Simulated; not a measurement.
# B_Si-H in Si (Fd-3m), charge 0

Aim: the structure, spin and electronic states of B_Si-H in Si (Fd-3m) with charge 0. The model is a cell of 64 host atoms with 1 B put on a site of the host and 1 H added.

Calculated with an electronic-structure code; plane-wave PAW DFT, r2SCAN; relaxation and single points of a defect supercell.

Report form: the programs' logs are mostly left out.

**1. The structure**

The cell holds 65 atoms: 63 Si, 1 B and 1 H. Its edges and angles: a = 10.888 Å, b = 10.888 Å, c = 10.888 Å, α = 90.0°, β = 90.0°, γ = 90.0°. It derives from Si (space group Fd-3m). Nearest the centre at fractional (0.500, 0.500, 0.500): B57 at 0.00 Å, H65 at 1.18 Å, Si38 at 2.36 Å, Si16 at 2.36 Å, Si61 at 2.36 Å, Si23 at 2.36 Å, Si28 at 3.85 Å, Si42 at 3.85 Å.

Known beforehand: the electronic dielectric constant, 13.23, and the static one, 13.23, computed on the host (DFPT, PBEsol, on the LDA cell), and a cell off the functional's own equilibrium shifts the ionic part.

The cell's shortest repeat is 10.9 Å.

**2. Relaxing the atoms, r2SCAN**

Each atom starts 0.05 Å or so off its site in a random direction: a symmetric start keeps its symmetry, and would miss off-centre moves and Jahn–Teller distortions. Forces are taken at the zone centre alone.

q0.relax_smeared/input.yaml reads:

```yaml
crystal:
  lattice:
    - [10.88849286, 0.0, 0.0]
    - [0.0, 10.88849286, 0.0]
    - [0.0, 0.0, 10.88849286]
  atoms:
    - { symbol: Si, position: [0.0, 0.0, 0.0] }
    - { symbol: Si, position: [0.0, 0.25, 0.25] }
    - { symbol: Si, position: [0.25, 0.0, 0.25] }
    - { symbol: Si, position: [0.25, 0.25, 0.0] }
    - { symbol: Si, position: [0.125, 0.125, 0.125] }
    - { symbol: Si, position: [0.125, 0.375, 0.375] }
    - { symbol: Si, position: [0.375, 0.125, 0.375] }
    - { symbol: Si, position: [0.375, 0.375, 0.125] }
    - { symbol: Si, position: [0.0, 0.0, 0.5] }
    - { symbol: Si, position: [0.0, 0.25, 0.75] }
    - { symbol: Si, position: [0.25, 0.0, 0.75] }
    - { symbol: Si, position: [0.25, 0.25, 0.5] }
    - { symbol: Si, position: [0.125, 0.125, 0.625] }
    - { symbol: Si, position: [0.125, 0.375, 0.875] }
    - { symbol: Si, position: [0.375, 0.125, 0.875] }
    - { symbol: Si, position: [0.375, 0.375, 0.625] }
    - { symbol: Si, position: [0.0, 0.5, 0.0] }
    - { symbol: Si, position: [0.0, 0.75, 0.25] }
    - { symbol: Si, position: [0.25, 0.5, 0.25] }
    - { symbol: Si, position: [0.25, 0.75, 0.0] }
    - { symbol: Si, position: [0.125, 0.625, 0.125] }
    - { symbol: Si, position: [0.125, 0.875, 0.375] }
    - { symbol: Si, position: [0.375, 0.625, 0.375] }
    - { symbol: Si, position: [0.375, 0.875, 0.125] }
    - { symbol: Si, position: [0.0, 0.5, 0.5] }
    - { symbol: Si, position: [0.0, 0.75, 0.75] }
    - { symbol: Si, position: [0.25, 0.5, 0.75] }
    - { symbol: Si, position: [0.25, 0.75, 0.5] }
    - { symbol: Si, position: [0.125, 0.625, 0.625] }
    - { symbol: Si, position: [0.125, 0.875, 0.875] }
    - { symbol: Si, position: [0.375, 0.625, 0.875] }
    - { symbol: Si, position: [0.375, 0.875, 0.625] }
    - { symbol: Si, position: [0.5, 0.0, 0.0] }
    - { symbol: Si, position: [0.5, 0.25, 0.25] }
    - { symbol: Si, position: [0.75, 0.0, 0.25] }
    - { symbol: Si, position: [0.75, 0.25, 0.0] }
    - { symbol: Si, position: [0.625, 0.125, 0.125] }
    - { symbol: Si, position: [0.625, 0.375, 0.375] }
    - { symbol: Si, position: [0.875, 0.125, 0.375] }
    - { symbol: Si, position: [0.875, 0.375, 0.125] }
    - { symbol: Si, position: [0.5, 0.0, 0.5] }
    - { symbol: Si, position: [0.5, 0.25, 0.75] }
    - { symbol: Si, position: [0.75, 0.0, 0.75] }
    - { symbol: Si, position: [0.75, 0.25, 0.5] }
    - { symbol: Si, position: [0.625, 0.125, 0.625] }
    - { symbol: Si, position: [0.625, 0.375, 0.875] }
    - { symbol: Si, position: [0.875, 0.125, 0.875] }
    - { symbol: Si, position: [0.875, 0.375, 0.625] }
    - { symbol: Si, position: [0.5, 0.5, 0.0] }
    - { symbol: Si, position: [0.5, 0.75, 0.25] }
    - { symbol: Si, position: [0.75, 0.5, 0.25] }
    - { symbol: Si, position: [0.75, 0.75, 0.0] }
    - { symbol: Si, position: [0.625, 0.625, 0.125] }
    - { symbol: Si, position: [0.625, 0.875, 0.375] }
    - { symbol: Si, position: [0.875, 0.625, 0.375] }
    - { symbol: Si, position: [0.875, 0.875, 0.125] }
    - { symbol: B, position: [0.5, 0.5, 0.5] }
    - { symbol: Si, position: [0.5, 0.75, 0.75] }
    - { symbol: Si, position: [0.75, 0.5, 0.75] }
    - { symbol: Si, position: [0.75, 0.75, 0.5] }
    - { symbol: Si, position: [0.625, 0.625, 0.625] }
    - { symbol: Si, position: [0.625, 0.875, 0.875] }
    - { symbol: Si, position: [0.875, 0.625, 0.875] }
    - { symbol: Si, position: [0.875, 0.875, 0.625] }
    - { symbol: H, position: [0.4375, 0.4375, 0.5625] }
  host:
    repeats: [2, 2, 2]
    atoms:
      - { symbol: Si, position: [0.0, 0.0, 0.0] }
      - { symbol: Si, position: [0.0, 0.5, 0.5] }
      # ... 6 more atoms of the perfect host
basis:
  ecutwfc: 500
  xc_grid: 2
hamiltonian:
  xc: r2scan
kpoints:
  mp_grid: { grid: [1, 1, 1] }
scf:
  occupations: { method: fermi_dirac, width: 0.01 }
  max_iter: 100
output:
  forces: true
  charged_corrections:
    epsilon: 13.23
    static_epsilon: 13.23
    defect_position: [0.5, 0.5, 0.5]
relax:
  f_tol: 0.01
  max_steps: 80
  random_displacement: { amplitude: 0.05, seed: 1882 }
checkpoint:
  write: "../q0.relax_smeared.run"
  compress: false
  write_wavefunctions: true
  write_every: 100000
```

Run with:

```
$ dft run input.yaml --threads 4 --pin off --max-ram 8478MiB --backend cpu --events-out ev --progress --plain --runs-dir out
```

It took 33 s on 4 threads of Intel Xeon 6975P-C (Granite Rapids), shared host; peak memory 1.7 GiB.

The steps of the relaxation:

| step | energy less that of the first step (eV) | largest force component (eV/Å) |
| --- | --- | --- |
| 1 | 0.0000 | 7.1715 |
| 2 | -3.2185 | 3.4118 |
| 3 | -3.8756 | 1.5033 |
| 4 | -4.0871 | 0.4232 |
| 5 | -4.1072 | 0.1976 |
| 6 | -4.1124 | 0.0655 |
| 7 | -4.1136 | 0.0066 |
| 8 | -4.1136 | 0.0066 |

The atoms that moved most (Å, from the sites as typed, ahead of the random displacement, the mean shift of all atoms taken out):

| atom | dx | dy | dz | length |
| --- | --- | --- | --- | --- |
| B57 | 0.185 | 0.184 | -0.184 | 0.319 |
| Si16 | -0.154 | -0.155 | 0.155 | 0.268 |
| Si23 | 0.154 | -0.087 | 0.087 | 0.197 |
| Si38 | -0.087 | 0.154 | 0.087 | 0.197 |
| Si61 | -0.086 | -0.086 | -0.155 | 0.196 |
| H65 | 0.093 | 0.091 | -0.083 | 0.154 |
| Si59 | -0.041 | 0.014 | -0.056 | 0.071 |
| Si58 | 0.014 | -0.041 | -0.056 | 0.071 |

The largest force component ends at 0.0066 eV/Å, within the tolerance of 0.01 eV/Å. The energy fell by 4.11 eV, counted from the randomly displaced start.

The atoms nearest to the centre after the run:

| atom | distance (Å) |
| --- | --- |
| B57 | 0.324 |
| H65 | 1.020 |
| Si38 | 2.168 |
| Si61 | 2.169 |
| Si23 | 2.175 |
| Si16 | 2.620 |
| Si59 | 3.777 |
| Si44 | 3.777 |
| Si58 | 3.781 |
| Si34 | 3.782 |
| Si28 | 3.786 |
| Si19 | 3.786 |
| Si51 | 3.833 |
| Si60 | 3.834 |

Neighbours of the added atoms: H65: B57 1.34, Si16 1.60, Si61 2.71 Å.

**3. Single point on the relaxed structure**

The relaxed structure is kept and the sampling changed to a 2×2×2 shifted mesh. This run also reports how far each state near the gap is spread.

The sampling is now a 2×2×2 shifted mesh.

q0.point/input.yaml reads:

```yaml
crystal:
  checkpoint: "../q0.relax_smeared.run"
  host: checkpoint
basis:
  ecutwfc: 500
  xc_grid: 2
hamiltonian:
  xc: r2scan
kpoints:
  mp_grid: { grid: [2, 2, 2], shift: [0.5, 0.5, 0.5] }
scf:
  occupations: { method: fermi_dirac, width: 0.01 }
  max_iter: 100
output:
  forces: true
  eigenvalues: true
  charged_corrections:
    epsilon: 13.23
    static_epsilon: 13.23
    defect_position: [0.5, 0.5, 0.5]
  eigenstates: { localisation: true }
  populations: true
  band_densities: [{ bands: [v1, v1] }, { bands: [c1, c1] }]
  write_density: true
  write_potential: true
  volumetric_format: npy
  elf: true
checkpoint:
  read: "../q0.relax_smeared.run"
  write: "../q0.point.run"
  compress: false
  write_wavefunctions: false
  write_every: 100000
```

The job ended after 43 s (4 threads; peak memory 6.2 GiB; 2.7 min of CPU time).

Under r2SCAN at a 2×2×2 shifted mesh the largest force component on this structure is 0.08 eV/Å.

States next to the filling edge at the first k-point, on the run's own zero (eigenstates.tsv). The participation number counts the atoms that a state is spread over, of 65; bands count from 0.

| spin | band | energy (eV) | occupation | participation | largest share on | share |
| --- | --- | --- | --- | --- | --- | --- |
| both | 122 | 4.867 | 2.00 | 58.6 | Si4 | 0.03 |
| both | 123 | 5.162 | 2.00 | 52.6 | Si1 | 0.04 |
| both | 124 | 5.195 | 2.00 | 61.4 | Si18 | 0.02 |
| both | 125 | 5.222 | 2.00 | 56.5 | Si28 | 0.02 |
| both | 126 | 5.693 | 2.00 | 62.9 | Si8 | 0.02 |
| both | 127 | 5.705 | 2.00 | 62.8 | Si58 | 0.02 |
| both | 128 | 6.926 | 0.00 | 27.9 | Si16 | 0.12 |
| both | 129 | 7.115 | 0.00 | 63.8 | Si27 | 0.02 |
| both | 130 | 7.171 | 0.00 | 63.0 | Si22 | 0.02 |
| both | 131 | 7.391 | 0.00 | 55.8 | Si16 | 0.05 |
| both | 132 | 7.599 | 0.00 | 63.7 | Si24 | 0.02 |

Under r2SCAN at the first k-point of a 2×2×2 shifted mesh, the highest filled state is spread over 63 of 65 atoms, and the lowest empty one, 1.22 eV above it, is spread over 28 of 65 atoms.

Löwdin populations of the atoms near the centre, and their excess over far atoms of the same element, which can also hold differences between inequivalent host sites (the log counts sites from 0):

| atom | distance from the centre (Å) | electrons | excess |
| --- | --- | --- | --- |
| B57 | 0.32 | 3.576 | - |
| H65 | 1.02 | 1.010 | - |
| Si38 | 2.17 | 3.806 | -0.155 |
| Si61 | 2.17 | 3.806 | -0.155 |
| Si23 | 2.18 | 3.806 | -0.155 |
| Si16 | 2.62 | 3.715 | -0.246 |
| Si59 | 3.78 | 3.970 | 0.010 |
| Si44 | 3.78 | 3.970 | 0.010 |

Smooth density of the highest filled band in the ac plane at fractional y = 0.500, through the centre, with atoms of Si and B within 0.45 Å of it.

Ten steps, logarithmic in the rise over the least value, from '_' (0.01 × 1e-3 Å⁻³) to '@' (8.14 × 1e-3 Å⁻³), each cell a mean:
```
**####**++--..______--++##%%%%**##%%##**++--..____::==**%%%%##
########++==::..::::--++##%%%%%%%%%%%%##++--....::--==**##%%##
********++--::==++++++++**############**==----==++++++****##**
========--::--++######**++++======++++==----++**####**++++====
..::::::----==++##%%%%**++--....::::::--====++##%%%%##++--::..
____..--++****++++####**==::______..--++**##++****####++--..__
____::==**%%%%**++****++==::______::==**%%%%##**##%%##**==::__
::::--==**%%%%##******++==::____..::++##%%@@%%####%%##**++::..
++++++++********++++++==--....::--==++**##%%##****####**==::--
##%%####++======------::....--++**********++++====++++==----++
##%%%%##**--::..........::--==**%%%%##**==--::..::::::--====++
**##%%##++--..________::==++****%%@@%%**==..______..--++****++
**##%%##++==::______..--++##%%@@@@@@%%**==::______::==**%%%%##
##%%%%##**==::::------==**##%%@@@@@@%%##++--..::::--==**%%%%%%
**####**++----==****************######**==----++++**++****####
==++++++--::==**%%%%%%##**++==--==++++==----++##%%%%##**++====
..::::----==++**%%@@%%##**==::....::::----==++##%%%%%%**==::..
____..--++****++**######++--..____..::++******++##%%##**==..__
____::==**##%%##**####**++--..____..--**##%%##**######**==::__
::::--==**########%%%%##++--::::::--==**##%%%%########**==::..
++++++++++********####**++----==++**++****####****##**++==----
########++==----==++++==----==**##%%##**++========++====----++
##%%%%##++--......::::::--==++**%%%%%%**==::....::::::----==++
++####**++--..______::==++****++**%%##**==::______..--++****++
```
Columns run along a (10.9 Å), rows up along c (10.9 Å). Atoms in or near the plane, at fractional coordinates: Si at (0.00, 0.00), Si at (0.25, 0.25), Si at (0.00, 0.50), Si at (0.25, 0.75), Si at (0.50, 0.00), Si at (0.75, 0.25), B at (0.52, 0.48), Si at (0.75, 0.74).

(Part 1 of 2 ends here.)

[Logs are printed without paths, hosts, clocks, repeated set-up lines and the standing remarks that a program may print on its own settings, such as how far it seeks lower states.]

[Hosts, paths, dates, database ids (printed as entryN), source tags and the programs' standing remarks are cut or masked in the printed files.]

[A defect's name tells the site on which it was built; relaxed atoms can leave that site.]

[For some hosts the program warned that the k-mesh of the response run may be too coarse for force constants and the static dielectric constant; such warnings are not shown here.]
